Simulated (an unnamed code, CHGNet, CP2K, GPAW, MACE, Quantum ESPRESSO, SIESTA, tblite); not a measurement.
# CP2K on I-4 (COD entry) Al2CdS4, size series (56 atoms): settings against a plane-wave reference

How do the settings of CP2K change the result for I-4 (COD entry) Al2CdS4, size series (56 atoms)? A plane-wave run serves as the yardstick.

Main program and level: CP2K 2026.2; the method is named at each step.

## (1) The starting structure

The cell holds 56 atoms: 16 Al, 8 Cd and 32 S. Cell: a = 11.128 Å, b = 11.128 Å, c = 10.320 Å, α = 90.0°, β = 90.0°, γ = 90.0°. It derives from Al2CdS4 (I-4 (measured, COD)), repeated 2×2×1. I-4 (COD entry) Al2CdS4 (cell 5.564, 5.564, 10.32, 90, 90, 90), 2 x 2 x 1 conventional cells; every coordinate displaced by a Gaussian of 0.08 Å. Then every atom was moved at random, 0.03 Å r.m.s. a Cartesian component.

The yardstick, on the same geometry:

* method: Kohn-Sham DFT, PBE, PAW, plane waves (unnamed code); cutoff 420 eV, Γ point, fermi-dirac smearing of 0.05 eV; PAW set soft_2
* r.m.s. force component: 1.254 eV/Å
* longest force: 4.442 eV/Å
* pressure: 1.232 GPa
* gap (highest filled to lowest empty level): 2.17 eV
* SCF cycles: 7
* time: 4.5 s on 8 threads of Arm Neoverse V2, shared host
* CPU time: 32 s

## (2) PBE, DZVP-MOLOPT-SR, 350/50 Ry, diagonalisation

Method: Kohn-Sham DFT, PBE, GTH-PBE pseudopotentials, Gaussian and plane waves, DZVP-MOLOPT-SR-GTH, diagonalisation.

Contents of input.inp:

```
&GLOBAL
  PROJECT cell
  RUN_TYPE ENERGY_FORCE
  PRINT_LEVEL LOW
&END GLOBAL
&FORCE_EVAL
  METHOD QS
  STRESS_TENSOR ANALYTICAL
  &DFT
    BASIS_SET_FILE_NAME BASIS_MOLOPT
    POTENTIAL_FILE_NAME GTH_POTENTIALS
    &MGRID
      CUTOFF 350
      REL_CUTOFF 50
    &END MGRID
    &QS
      EPS_DEFAULT 1.0E-12
    &END QS
    &SCF
      SCF_GUESS ATOMIC
      EPS_SCF 1.0E-06
      MAX_SCF 200
      ADDED_MOS 30
      &DIAGONALIZATION
        ALGORITHM STANDARD
      &END DIAGONALIZATION
      &SMEAR ON
        METHOD FERMI_DIRAC
        ELECTRONIC_TEMPERATURE [K] 580
      &END SMEAR
      &MIXING
        METHOD BROYDEN_MIXING
        ALPHA 0.15
        NBROYDEN 8
      &END MIXING
      &PRINT
        &RESTART OFF
        &END RESTART
      &END PRINT
    &END SCF
    &XC
      &XC_FUNCTIONAL PBE
      &END XC_FUNCTIONAL
    &END XC
    &PRINT
      &MULLIKEN ON
      &END MULLIKEN
      &LOWDIN ON
      &END LOWDIN
      &HIRSHFELD ON
      &END HIRSHFELD
      &MO ON
        EIGENVALUES T
        OCCUPATION_NUMBERS T
        MO_INDEX_RANGE 157 180
        &EACH
          QS_SCF 0
        &END EACH
        ADD_LAST NUMERIC
      &END MO
    &END PRINT
  &END DFT
  &SUBSYS
    &CELL
      A 11.12800 0.00000 0.00000
      B 0.00000 11.12800 0.00000
      C 0.00000 0.00000 10.32000
    &END CELL
    &TOPOLOGY
      COORD_FILE_NAME structure.xyz
      COORD_FILE_FORMAT XYZ
    &END TOPOLOGY
    &KIND Al
      BASIS_SET DZVP-MOLOPT-SR-GTH-q3
      POTENTIAL GTH-PBE-q3
    &END KIND
    &KIND Cd
      BASIS_SET DZVP-MOLOPT-SR-GTH-q12
      POTENTIAL GTH-PBE-q12
    &END KIND
    &KIND S
      BASIS_SET DZVP-MOLOPT-SR-GTH-q6
      POTENTIAL GTH-PBE-q6
    &END KIND
  &END SUBSYS
  &PRINT
    &FORCES ON
    &END FORCES
    &STRESS_TENSOR ON
    &END STRESS_TENSOR
  &END PRINT
&END FORCE_EVAL
```

Contents of structure.xyz:

```xyz
56

Al 0.09704 2.78990 2.60931
Al 2.74472 0.00445 7.71926
Al 0.12908 0.07767 10.23610
Al 2.75106 2.84365 5.03998
Cd 2.79279 2.81928 10.26396
Cd 11.12121 11.06702 5.18745
S 1.55247 1.29775 1.29960
S 4.24533 4.30954 1.25894
S 1.37642 4.28383 8.93093
S 4.04603 1.40591 8.97572
S 4.03546 4.11291 6.38261
S 1.27961 1.49594 6.29345
S 4.17556 1.43829 3.83563
S 1.44775 4.13294 3.73336
Al 0.01758 8.37304 2.59496
Al 2.68196 5.43024 7.78737
Al 0.06298 5.57691 0.12745
Al 2.90808 8.54953 5.13957
Cd 2.85978 8.35713 0.11703
Cd 11.10997 5.48176 5.22223
S 1.43996 6.85819 1.31446
S 4.10979 9.77862 1.48835
S 1.41570 9.66489 8.86116
S 4.12849 7.00585 8.95023
S 4.16098 9.79053 6.65207
S 1.36385 6.92607 6.57436
S 4.07674 6.92418 3.84585
S 1.40914 9.67502 3.68713
Al 5.53896 2.71768 2.56473
Al 8.61051 10.90399 7.81389
Al 5.60540 0.09937 10.31257
Al 8.49589 2.71390 5.04080
Cd 8.38183 2.77933 0.00031
Cd 5.45328 0.08435 5.05525
S 7.03512 1.50540 1.33242
S 9.72242 4.24722 1.37225
S 6.94131 4.07863 9.05487
S 9.71141 1.33391 8.96983
S 9.64408 4.13617 6.48643
S 6.91294 1.53544 6.44030
S 9.54415 1.39345 3.89281
S 7.09966 4.22608 3.60674
Al 5.57257 8.27400 2.44501
Al 8.38384 5.59994 7.62679
Al 5.53907 5.61975 0.02291
Al 8.39318 8.41266 5.08229
Cd 8.32308 8.46351 0.03406
Cd 5.48978 5.56378 5.24968
S 6.78875 6.85396 1.33293
S 9.78329 9.79876 1.38247
S 6.86141 9.78441 8.93908
S 9.86575 6.97670 8.99966
S 9.80099 9.51155 6.42048
S 6.95200 7.07407 6.40480
S 9.62694 6.88100 3.71272
S 7.02600 9.70417 3.83264
```

Command:

```sh
OMP_NUM_THREADS=2 cp2k.psmp -i input.inp > output.txt
```

Numbers of over 12 decimals in the logs are rounded to 6 here.

Log:

```text
CP2K| version string:                                       CP2K version 2026.2
 CP2K| Input file name                                                 input.inp
 GLOBAL| Basis set file name                                        BASIS_MOLOPT
 GLOBAL| Potential file name                                      GTH_POTENTIALS
 GLOBAL| Run type                                                   ENERGY_FORCE
 GLOBAL| Total number of message passing processes                             1
 GLOBAL| Number of threads for this process                                    2
 TOTAL NUMBERS AND MAXIMUM NUMBERS
  Total number of            - Atomic kinds:                                   3
                             - Atoms:                                         56
                             - Shell sets:                                    56
                             - Shells:                                       296
                             - Primitive Cartesian functions:                232
                             - Cartesian basis functions:                    912
                             - Spherical basis functions:                    824
  Maximum angular momentum of- Orbital basis functions:                        3
                             - Local part of the GTH pseudopotential:          0
                             - Non-local part of the GTH pseudopotential:      4
 SCF PARAMETERS         Density guess:                                    ATOMIC
                        max_scf:                                             200
                        eps_scf:                                        1.00E-06
                        added MOs                                        30    0
                        Mixing method:                            BROYDEN_MIXING
                                                charge density mixing in g-space
                        Smear method:                                FERMI_DIRAC
                        Electronic temperature [K]:                        580.0
                        Electronic temperature [a.u.]:                  1.84E-03
                        Accuracy threshold:                             1.00E-10
 Extrapolation method: initial_guess
 Number of electrons:                                                        336
 Number of occupied orbitals:                                                168
 Number of molecular orbitals:                                               198
 Number of orbital functions:                                                824
 Number of independent orbital functions:                                    824
 SCF WAVEFUNCTION OPTIMIZATION
  Step     Update method      Convergence         Total energy    Change
     1 NoMix/Diag. 0.15E+00     1.76666060      -731.0963297758 -7.31E+02
     2 Broy./Diag. 0.15E+00     0.04935941      -723.4072913987  7.69E+00
     3 Broy./Diag. 0.15E+00     0.14103649      -727.3791777237 -3.97E+00
     4 Broy./Diag. 0.15E+00     0.01348490      -731.5622120570 -4.18E+00
[...]
16 Broy./Diag. 0.15E+00     0.00000355      -729.9905790849  1.06E-04
    17 Broy./Diag. 0.15E+00     0.00000085      -729.9905273111  5.18E-05
  *** SCF run converged in    17 steps ***
  Electronic density on regular grids:       -336.0000000000        0.0000000000
  Core density on regular grids:              335.9999999995       -0.0000000005
  Total charge density on r-space grids:       -0.0000000005
  Total charge density g-space grids:          -0.0000000005
  Overlap energy of the core charge distribution:               6.81625e-08
  Self energy of the core charge distribution:              -1454.876412
  Core Hamiltonian energy:                                    385.974635
  Hartree energy:                                             477.485259
  Exchange-correlation energy:                               -138.574009
  Electronic entropic energy:                                  -1.2934e-10
  Fermi energy:                                                 0.153402
  Total energy:                                              -729.990527
  Total energy (extrapolated to T->0):                       -729.990527
 MO| EIGENVALUES AND OCCUPATION NUMBERS
 MO|
 MO|  Index      Eigenvalue [a.u.]        Eigenvalue [eV]             Occupation
 MO|    157               0.090731               2.468904               2.000000
 MO|    158               0.091611               2.492863               2.000000
 MO|    159               0.094097               2.560521               2.000000
[...]
MO|    179               0.249897               6.800050               0.000000
 MO|    180               0.252266               6.864506               0.000000
 MO| Sum:                                                             336.000000
 MO| E(Fermi):            0.153402 a.u.          4.174274 eV
 !-----------------------------------------------------------------------------!
                     Mulliken Population Analysis
 #  Atom  Element  Kind  Atomic population                           Net charge
       1     Al       1          2.683862                              0.316138
       2     Al       1          2.735435                              0.264565
       3     Al       1          2.605446                              0.394554
[...]
# Total charge                            336.000000                 -0.000000
 !-----------------------------------------------------------------------------!
 !-----------------------------------------------------------------------------!
                           Hirshfeld Charges
  #Atom  Element  Kind  Ref Charge     Population                    Net charge
      1       Al     1       3.000          2.349                         0.651
      2       Al     1       3.000          2.381                         0.619
      3       Al     1       3.000          2.374                         0.626
[...]
55       S      3       6.000          5.907                         0.093
     56       S      3       6.000          5.898                         0.102
  Total Charge                                                           -0.000
 !-----------------------------------------------------------------------------!
 LOWDIN POPULATION ANALYSIS
 #  Atom  Element  Kind  Atomic population                           Net charge
[...]
55     S        3          5.491396                              0.508604
      56     S        3          5.476542                              0.523458
 # Total charge                            336.000000                 -0.000000
 ENERGY| Total FORCE_EVAL ( QS ) energy [hartree]           -729.990537
 FORCES| Atomic forces [hartree/bohr]
 FORCES|   Atom     x               y               z               |f|
 FORCES|      1 -2.11153349E-02 -1.30710699E-02 -1.37148166E-02   2.83691105E-02
 FORCES|      2 -1.47465644E-02  1.24689433E-02 -1.87113813E-04   1.93124499E-02
 FORCES|      3 -3.93430250E-03 -1.63181231E-02  3.52486760E-03   1.71518095E-02
[...]
FORCES|     55  7.28158912E-04  3.68539144E-02 -5.18845081E-03   3.72244710E-02
 FORCES|     56 -3.60525599E-03 -2.18834283E-02 -2.22765467E-02   3.14344849E-02
 FORCES| Sum    -3.62111527E-04  3.55429034E-06 -3.79262098E-04
 FORCES| Total atomic force                                       5.24382618E-04
 STRESS| Analytical stress tensor [bar]
 STRESS|                        x                   y                   z
 STRESS|      x        9.37132010083E+03   6.86948594301E+03  -1.43263334237E+03
 STRESS|      y        6.86948594301E+03   1.11057359598E+04   6.00869638746E+03
 STRESS|      z       -1.43263334237E+03   6.00869638746E+03   2.40036318217E+04
 STRESS| 1/3 Trace                                             1.48268959608E+04
```

Banners, paths, timers and routine set-up lines are dropped from the logs unmarked, and long logs keep their key lines alone; longer cuts are marked.

Numbers from this run, and their distance from the reference:

```
r.m.s. force component                           : 1.312 eV/Å
r.m.s. difference of force components            : 84.7 meV/Å
longest difference of force vectors              : 325.7 meV/Å
force difference over r.m.s. force               : 6.756 %
slope of forces against the reference's          : 1.046
correlation of force components                  : 0.9989
gap (highest filled to lowest empty level) : 2.115 eV
gap difference                                   : -0.0547 eV
pressure                                         : 1.483 GPa
pressure difference                              : 0.251 GPa
```

Length of the force difference by element (eV/Å):

```
element  atoms   mean   most
     Al     16  0.027  0.061
     Cd      8  0.099   0.18
      S     32   0.18   0.33
```

Levels nearest the highest filled one (eV from it): -0.64, -0.61, -0.55, -0.48, -0.45, -0.38, -0.33, -0.31, -0.29, -0.09, -0.06, 0.00, 2.12, 2.63, 2.78, 2.86, 2.94, 3.01, 3.28, 3.35, 3.51, 3.63, 3.69, 3.76.

The surroundings of Cd20, one of the 8 Cd atoms, nearest first, numbered as they follow in the input and with coordinates relative to it.

```
atom      x      y      z  distance (Å)  bonds  Mulliken charge (e)     Fx     Fy  Fz (eV/Å)
Cd20   0.00   0.00   0.00          0.00      4                -0.05   0.29   0.82      -0.60
 S39  -1.47  -1.35   1.26          2.36      3                -0.15  -0.98  -1.21       0.70
 S26   1.38   1.44   1.35          2.41      3                -0.19   1.80   1.09       0.12
 S14   1.47  -1.35  -1.49          2.49      3                -0.11   0.63  -0.49      -0.59
 S55  -1.48   1.40  -1.51          2.54      3                -0.17   0.04   1.90      -0.27
Al44  -2.73   0.12   2.40          3.64      4                 0.39  -0.75   0.29       1.05
Al16   2.70  -0.05   2.57          3.72      4                 0.27   1.60   2.46      -1.50
 Al1   0.12  -2.69  -2.61          3.75      4                 0.32  -1.09  -0.67      -0.71
Al32  -2.61  -2.77  -0.18          3.81      4                 0.28  -3.34   2.25       1.93
 Al4   2.77  -2.64  -0.18          3.83      4                 0.35  -0.11  -0.64       0.29
Al15   0.04   2.89  -2.63          3.91      4                 0.29  -0.76  -1.53      -0.56
Al46  -2.72   2.93  -0.14          4.00      4                 0.34  -0.63  -1.37      -0.54
```

Forces lie 6.8 % from the reference's.

## (3) GFN1-xTB, diagonalisation

Method: GFN1-xTB tight binding (the program's own implementation), diagonalisation.

Contents of input.inp:

```
&GLOBAL
  PROJECT cell
  RUN_TYPE ENERGY_FORCE
  PRINT_LEVEL LOW
&END GLOBAL
&FORCE_EVAL
  METHOD QS
  STRESS_TENSOR ANALYTICAL
  &DFT
    &QS
      METHOD XTB
      &XTB
        GFN_TYPE 1
        DO_EWALD T
        CHECK_ATOMIC_CHARGES F
      &END XTB
    &END QS
    &SCF
      SCF_GUESS ATOMIC
      EPS_SCF 1.0E-06
      MAX_SCF 200
      ADDED_MOS 42
      &DIAGONALIZATION
        ALGORITHM STANDARD
      &END DIAGONALIZATION
      &SMEAR ON
        METHOD FERMI_DIRAC
        ELECTRONIC_TEMPERATURE [K] 580
      &END SMEAR
      &MIXING
        METHOD BROYDEN_MIXING
        ALPHA 0.15
        NBROYDEN 8
      &END MIXING
      &PRINT
        &RESTART OFF
        &END RESTART
      &END PRINT
    &END SCF
    &PRINT
      &MULLIKEN ON
      &END MULLIKEN
    &END PRINT
  &END DFT
  &SUBSYS
    &CELL
      A 11.12800 0.00000 0.00000
      B 0.00000 11.12800 0.00000
      C 0.00000 0.00000 10.32000
    &END CELL
    &COORD
      Al 0.09704 2.78990 2.60931
      Al 2.74472 0.00445 7.71926
      Al 0.12908 0.07767 10.23610
      Al 2.75106 2.84365 5.03998
      Cd 2.79279 2.81928 10.26396
      Cd 11.12121 11.06702 5.18745
      S 1.55247 1.29775 1.29960
      S 4.24533 4.30954 1.25894
      S 1.37642 4.28383 8.93093
      S 4.04603 1.40591 8.97572
      S 4.03546 4.11291 6.38261
      S 1.27961 1.49594 6.29345
      S 4.17556 1.43829 3.83563
      S 1.44775 4.13294 3.73336
      Al 0.01758 8.37304 2.59496
      Al 2.68196 5.43024 7.78737
      Al 0.06298 5.57691 0.12745
      Al 2.90808 8.54953 5.13957
      Cd 2.85978 8.35713 0.11703
      Cd 11.10997 5.48176 5.22223
[... 32 atom lines left out ...]
      S 9.80099 9.51155 6.42048
      S 6.95200 7.07407 6.40480
      S 9.62694 6.88100 3.71272
      S 7.02600 9.70417 3.83264
    &END COORD
  &END SUBSYS
  &PRINT
    &FORCES ON
    &END FORCES
    &STRESS_TENSOR ON
    &END STRESS_TENSOR
  &END PRINT
&END FORCE_EVAL
```

Command:

```sh
OMP_NUM_THREADS=1 cp2k.psmp -i input.inp > output.txt
```

Log:

```text
CP2K| version string:                                       CP2K version 2026.2
 CP2K| Input file name                                                 input.inp
 GLOBAL| Basis set file name                                           BASIS_SET
 GLOBAL| Potential file name                                           POTENTIAL
[... lines left out ...]
                        Smear method:                                FERMI_DIRAC
[... lines left out ...]
 Number of electrons:                                                        256
[... lines left out ...]
  Step     Update method    Convergence         Total energy    Change
[... lines left out ...]
  *** SCF run converged in    72 steps ***
[... lines left out ...]
  Fermi energy:                                                 0.131639
  Total energy:                                              -150.449205
  Total energy (extrapolated to T->0):                       -150.449205
[... lines left out ...]
 ENERGY| Total FORCE_EVAL ( QS ) energy [hartree]           -150.449205
[... lines left out ...]
 FORCES|      1 -1.42796634E-02 -3.00126990E-03 -9.89735456E-03   1.76316203E-02
 FORCES|      2 -2.86429477E-03  4.52007156E-03  2.44216119E-03   5.88212400E-03
 FORCES|      3  6.99870991E-04 -1.08467206E-02  4.21730407E-03   1.16587659E-02
[...]
FORCES|     55  1.62608788E-02  4.66047846E-02  1.30568999E-02   5.10578570E-02
 FORCES|     56 -1.24791768E-02 -3.25759745E-02 -1.20366030E-03   3.49051968E-02
 FORCES| Sum     7.12971349E-16  6.21724894E-15 -6.17778398E-16
 FORCES| Total atomic force                                       6.28841496E-15
 STRESS| Analytical stress tensor [bar]
 STRESS|                        x                   y                   z
 STRESS|      x       -1.98717685105E+05   6.25029155764E+03   1.68923701459E+03
 STRESS|      y        6.25029155764E+03  -2.00385265107E+05   8.02039034126E+03
 STRESS|      z        1.68923701459E+03   8.02039034126E+03  -1.50792050362E+05
 STRESS| 1/3 Trace                                            -1.83298333525E+05
```

Compared with the plane-wave run:

| Item | Value |
| --- | --- |
| r.m.s. force component | 1.172 eV/Å |
| r.m.s. difference of force components | 662.5 meV/Å |
| longest difference of force vectors | 1643 meV/Å |
| force difference over r.m.s. force | 52.84 % |
| slope of forces against the reference's | 0.7974 |
| correlation of force components | 0.8529 |
| pressure | -18.33 GPa |
| pressure difference | -19.56 GPa |

Against the first run (6.8 %), the force difference from the reference is 53 % (72 SCF steps against 17); the model has changed, so this is no error of the program alone.

The difference per atom is largest on S (1.4 eV/Å on average, against 0.56 on Al).

[end of part 1 of 4]

[Also dropped from logs without a mark: logging warnings of Python, and SIESTA's first energy breakdown and zero terms.]

[Logs are printed without paths, hosts, clocks, repeated set-up lines and the standing remarks that a program may print on its own settings, such as how far it seeks lower states.]

[Hosts, paths, dates, database ids (printed as entryN), source tags and the programs' standing remarks are cut or masked in the printed files.]

[This study's Quantum ESPRESSO runs used version 7.5.]
